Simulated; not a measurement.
# The vacancy V_O in GaBO3 (R-3c) at charge 0, part 2 of 2

Aim: the structure, spin and electronic states of V_O in GaBO3 (R-3c) with charge 0. The model is a cell of 80 host atoms with 1 O taken out.

Plane-wave PAW DFT, PBEsol; relaxation and single points of a defect supercell.

So far: The starting structure; Relaxing the atoms, PBEsol.

### Step 3. Levels and charges at this geometry

Level of this step: plane-wave PAW DFT, PBEsol; single point of a neutral defect supercell on the structure relaxed with PBEsol.

Defect states can disperse in a cell of this size, so the energy is taken again at a 2×2×2 shifted mesh, on the relaxed structure. This run also reports how far each state near the gap is spread.

The sampling is now a 2×2×2 shifted mesh.

Input file q0.point/input.yaml:

```yaml
crystal:
  checkpoint: "../q0.relax.run"
  host: checkpoint
basis:
  ecutwfc: 420
  xc_grid: 2
hamiltonian:
  xc: pbesol
kpoints:
  mp_grid: { grid: [2, 2, 2], shift: [0.5, 0.5, 0.5] }
scf:
  occupations: { method: fermi_dirac, width: 0.01 }
  max_iter: 100
output:
  forces: true
  eigenvalues: true
  charged_corrections:
    epsilon: [3.9, 3.9, 3.48]
    static_epsilon: [10.39, 10.39, 11.08]
    defect_position: [0.625, 0.474462, 0.275538]
  eigenstates: { localisation: true }
  populations: true
  band_densities: [{ bands: [v1, v1] }, { bands: [c1, c1] }]
  write_density: true
  write_potential: true
  volumetric_format: npy
checkpoint:
  read: "../q0.relax.run"
  write: "../q0.point.run"
  compress: false
  write_wavefunctions: false
  write_every: 100000
```

Command:

```console
$ dft run input.yaml --threads 4 --pin off --max-ram 7536MiB --backend cpu --events-out ev --progress --plain --runs-dir out
```

Numbers of over 12 decimals in the logs are rounded to 6 here.

Log:

```text
[...]
crystal.checkpoint: the structure is that of <dir>, a `relax` run, at its step 22: its result, under pbesol at a charge of 0 e; 79 atoms read, 0 with a starting moment; crystal.structure_sha256 for this input is
[...]
Crystal: 79 atoms, lattice volume = 688.139 Å³
Basis set: ecut = 420 eV, 13447 PW (Γ), exchange–correlation on 150×150×150 points (8 copies of the dense FFT grid, shifted against one another)
Bands: 348, of which v1, the nominal top of the filled ones, is band 269 counted from 1 (268 counted from 0)
Symmetry: 1 space group operations
[...]
k-points: 4 of 8 (time reversal used)
[...]
Stability of the state it starts from, as read at its close in the unpolarized treatment: not read negative (Ritz values of 1 − χ₀K, real part plus size of imaginary part, from 1.0 to 1.4, by its mixing steps under no symmetry)
[...]
iter 1 solved again at ethr=2.16e-6 eV; its pass at ethr=3.10e-3 eV (dr2=1.16e-2 eV) is discarded
[...]
SCF iter   7: F=-88743.251656 eV  HF=-88743.251656 eV  |F-HF|=2.16e-8  |Δ(HF+E_count)|=   2.94e-8  Δρ=2.61e-6  dr2=3.42e-8  ethr=1.86e-11  ⟨swp⟩=10.8  Hψ=8336  notcnv=0
SCF 1 converged in 7 iterations: F = -88743.251656 eV  dr2 = 3.42e-8
[...]
SCF converged after 7 iterations
Free energy (F): -88743.251656 eV
[...]
Internal energy: -88743.251656 eV  (E = F + TS)
E sigma→0 (E₀):  -88743.251656 eV
Fermi energy:    10.307076 eV
[...]
--- Forces (eV/Å), atoms counted from 1 ---
  atom   1  Ga     0.00069420     0.00123272    -0.00354484
  atom   2  Ga     0.00147925    -0.00235802     0.00367108
  [... 12 atoms left out ...]
  atom  15  O     -0.01359906    -0.03719404    -0.01599213
  [... 9 atoms left out ...]
  atom  25  O     -0.06103330     0.08565682    -0.06146226
  [... 2 atoms left out ...]
  atom  28  O      0.02077869    -0.03376039    -0.01855973
  [... 12 atoms left out ...]
  atom  41  Ga    -0.01639476     0.00047652     0.03006098
  [... 3 atoms left out ...]
  atom  45  O      0.05191844    -0.04427008    -0.00279628
  atom  46  O      0.02975887     0.02445442    -0.01020297
  [... 15 atoms left out ...]
  atom  62  B      0.08318395    -0.23287427     0.05631147
  [... 4 atoms left out ...]
  atom  67  O      0.03023593    -0.03010418     0.01472650
  [... 3 atoms left out ...]
  atom  71  Ga     0.02025602     0.12059673    -0.07710595
  [... 4 atoms left out ...]
  atom  76  O     -0.02329049     0.10225617     0.00059008
  [... 3 atoms left out ...]
  max |Σ_I F_I| component: 6.36e-5 eV/Å
--- Band table (eV) ---
[...]
[... further k-points left out ...]
--- Löwdin populations: 79 sites ---
  site symbol       q [e]
     0     Ga     11.9727
     1     Ga     11.9721
  [... 12 atoms left out ...]
    14      O      6.4775
  [... 9 atoms left out ...]
    24      O      6.4684
  [... 2 atoms left out ...]
    27      O      6.4854
  [... 12 atoms left out ...]
    40     Ga     12.0203
  [... 3 atoms left out ...]
    44      O      6.4858
    45      O      6.4814
  [... 15 atoms left out ...]
    61      B      2.6793
  [... 4 atoms left out ...]
    66      O      6.4865
  [... 3 atoms left out ...]
    70     Ga     12.2289
  [... 4 atoms left out ...]
    75      O      6.4605
  [... 3 atoms left out ...]
  spilling = 0.004455 (of n_electrons = 538.000000)
--- Band densities, each state counted as filled ---
  window                                       electrons  max residual (eV)  cut levels
  bands: [v1, v1]                               2.000000             1.2e-9           0
  bands: [c1, c1]                               2.000000             3.4e-4           0
```

Elapsed: 86 s, on 4 threads of Intel Xeon Platinum 8259CL at 2.50GHz (Skylake/Cascade Lake), shared host; peak memory 4.6 GiB.

Under PBEsol at a 2×2×2 shifted mesh the largest force component on this structure is 0.23 eV/Å, so it isn't at rest in these settings.

From eigenstates.tsv, first k-point; energies on the run's zero. The participation number counts the atoms that a state is spread over, of 79; bands count from 0.

```
spin  band  energy (eV)  occupation  participation  largest share on  share
both   263        7.368        2.00           33.4               O58   0.06
both   264        7.382        2.00           25.8               O39   0.10
both   265        7.403        2.00           22.4               O36   0.11
both   266        7.443        2.00           28.9               O69   0.09
both   267        7.527        2.00            7.5               O38   0.33
both   268        8.601        2.00            8.4               B62   0.26
both   269       11.782        0.00           39.6              Ga41   0.10
both   270       12.066        0.00           25.3              Ga41   0.14
both   271       12.382        0.00           47.0               B62   0.07
both   272       13.052        0.00           21.5              Ga71   0.13
both   273       13.244        0.00           40.2               B62   0.09
```

Under PBEsol at the first k-point of a 2×2×2 shifted mesh, the highest filled state is spread over 8 of 79 atoms, and the lowest empty one, 3.18 eV above it, is spread over 40 of 79 atoms.

Löwdin populations of the atoms near the centre, and their excess over far atoms of the same element, which can also hold differences between inequivalent host sites (the log counts sites from 0):

```
atom  distance from the centre (Å)  electrons  excess
 B62                          1.29      2.679   0.264
Ga71                          1.67     12.229   0.256
Ga41                          2.08     12.020   0.048
 O76                          2.23      6.460  -0.027
 O25                          2.38      6.468  -0.019
 O28                          2.69      6.485  -0.002
 O67                          2.75      6.487  -0.001
 O46                          2.75      6.481  -0.006
```

Smooth density of the highest filled band in the ac plane at fractional y = 0.474, through the centre, with atoms of O and Ga within 0.45 Å of it.

Ten even steps from '0' (-0.01 Å⁻³) to '9' (0.17 Å⁻³), each cell a mean:
```
000000000000000000000000000000
000000000000000000000000000000
000000000000000000000000000000
000000000000000000000000000000
000000000000000000000000000000
000000000000000000000000000000
000000000000000000000000000000
000000000000000000000000000000
000000000000000000000000000000
000000000000000000000000000000
000000000000000000000000000000
000000000000001110000000000000
000000000000012101100000000000
000000000000012322310000000000
000000000000002467641000000000
000000000000001369973100000000
000000000000000147996210000000
000000000000110024897420011110
000000000000010002477521001011
000000000000000000134321000000
000000000000000000011110000000
000000000000000000000000000000
000000000000000000000000000000
000000000000000000000000000000
```
Columns run along a (10.8 Å), rows up along c (10.8 Å). Atoms in or near the plane, at fractional coordinates: O at (0.13, 0.28), O at (0.12, 0.78), Ga at (0.00, 0.00), O at (0.38, 0.23), Ga at (0.00, 0.50), O at (0.38, 0.72), O at (0.63, 0.78), Ga at (0.50, 0.00), O at (0.87, 0.22), Ga at (0.52, 0.46), O at (0.87, 0.73).

Smooth density of the lowest empty band in the ac plane at fractional y = 0.474, through the centre, with atoms of O and Ga within 0.45 Å of it.

Ten even steps from '_' (-2.83 × 1e-2 Å⁻³) to '@' (4.61 × 1e-2 Å⁻³), each cell a mean:
```
========--------------------====--========--------==----====
==========--------------------================--======------
------==------------==--------------============--====------
--======------------====----------====--========----====----
--==++++==------------------------==**++==----------==------
----========------------------------======--------======----
----------------------======----------------------========--
--------------------------==--------------------------==----
------------------------====--------------------------==----
==--------------------==========----------------------======
======----------------====++++++++==------------------====--
::--==------------------==++**++**++==--==--------------==--
----====----------------==++**--__****======--------------==
==========----------------==++##++##%%**==------------------
----------------------------==++**%%%%##++==----------------
----====------------------------==++******====--------------
----======------------------==================----==--------
------======----------==++======++**++========--------====--
----------==----------==++++====++##%%%%**==----------======
------------------------======--==**%%@@@@**==----------====
----------------------------------==++##%%##++==------==----
==----------------------========----====++++++==----========
====--------------------============------====--------======
::--==--------------------==--::--====----------------======
```
Columns run along a (10.8 Å), rows up along c (10.8 Å). Atoms in or near the plane, at fractional coordinates: O at (0.13, 0.28), O at (0.12, 0.78), Ga at (0.00, 0.00), O at (0.38, 0.23), Ga at (0.00, 0.50), O at (0.38, 0.72), O at (0.63, 0.78), Ga at (0.50, 0.00), O at (0.87, 0.22), Ga at (0.52, 0.46), O at (0.87, 0.73).

Valence density in the ac plane at fractional y = 0.474, through the centre, with atoms of O and Ga within 0.45 Å of it. It is the smooth field of the valence electrons, not physical close to the nuclei.

Ten steps, logarithmic in the rise over the least value, from '0' (0 e/Å³) to '9' (26 e/Å³), each cell a mean:
```
675222221000013675212210000013
233211221000000233111111000000
122110011110000122110011110000
134421001222000134421001222100
136663101244310135663101344310
014665200245531014675300245531
001355310024542001355310024542
100012210001332100012210001332
100000000000111100000000000122
200000000000011000000000000123
731111000000123211111000000147
983222210000125762122210000137
775222210000014896222220000013
233211111000001476311221000000
122210011110000123210011110000
134421001222100001110001222100
035663101244310000110001344310
014675200145531000010000245531
001355310024553100000000024542
100022210001333100000000002332
100000100000122100000000000122
210000000000123210000000000133
731111000000147731111000001147
983222210000137983122200000137
```
Columns run along a (10.8 Å), rows up along c (10.8 Å). Atoms in or near the plane, at fractional coordinates: O at (0.13, 0.28), O at (0.12, 0.78), Ga at (0.00, 0.00), O at (0.38, 0.23), Ga at (0.00, 0.50), O at (0.38, 0.72), O at (0.63, 0.78), Ga at (0.50, 0.00), O at (0.87, 0.22), Ga at (0.52, 0.46), O at (0.87, 0.73).

From the caveats of place-levels on the PBEsol run of this state at a 2×2×2 shifted mesh, each cut to its opening words:

- charge 0: its displacements don't fall off away from the defect: farther atoms stand 0.029 Å off the host's places

### Step 4. Summary of results

* charge: 0
* total moment: none, the run has no spin polarisation
* energy gained in the first finished relaxation of this state as set up: 2.30 eV, from the randomly displaced start
* largest displacement from the ideal sites: 0.33 Å
* atoms nearest to the centre: B 1.29, Ga 1.67, Ga 2.08, O 2.23, O 2.38, O 2.69 Å
* highest filled state at the first k-point: spread over 8 of 79 atoms
* lowest empty state at the first k-point: 3.18 eV above it, spread over 40 of 79 atoms

What this shows: At charge 0 the cell relaxes by 2.30 eV from its start (a figure that depends in part on that start) in its first finished relaxation; after the last one (PBEsol) atoms stand up to 0.33 Å from the ideal sites; at the first k-point the highest filled state is spread over 8 of 79 atoms and the lowest empty one lies 3.18 eV above it. place-levels (PBEsol) holds charge 0 at 0 μB, and puts (+1/0) at 1.94 eV (no change of the lowest state) and (0/−1) at 4.24 eV above the valence top, with a gap of 4.17 eV. The energy fell by 2.299 eV from the randomly displaced start; against the sites as typed, Ga71 ends farthest off, by 0.33 Å, once the mean shift is taken out. Keep in mind: PBEsol makes the gap too small and tends to spread out bound carriers; force components of up to 0.23 eV/Å remain in a run at the final settings.

[Logs are printed without paths, hosts, clocks, repeated set-up lines and the standing remarks that a program may print on its own settings, such as how far it seeks lower states.]

[Hosts, paths, dates, database ids (printed as entryN), source tags and the programs' standing remarks are cut or masked in the printed files.]

[A defect's name tells the site on which it was built; relaxed atoms can leave that site.]

[For some hosts the program warned that the k-mesh of the response run may be too coarse for force constants and the static dielectric constant; such warnings are not shown here.]
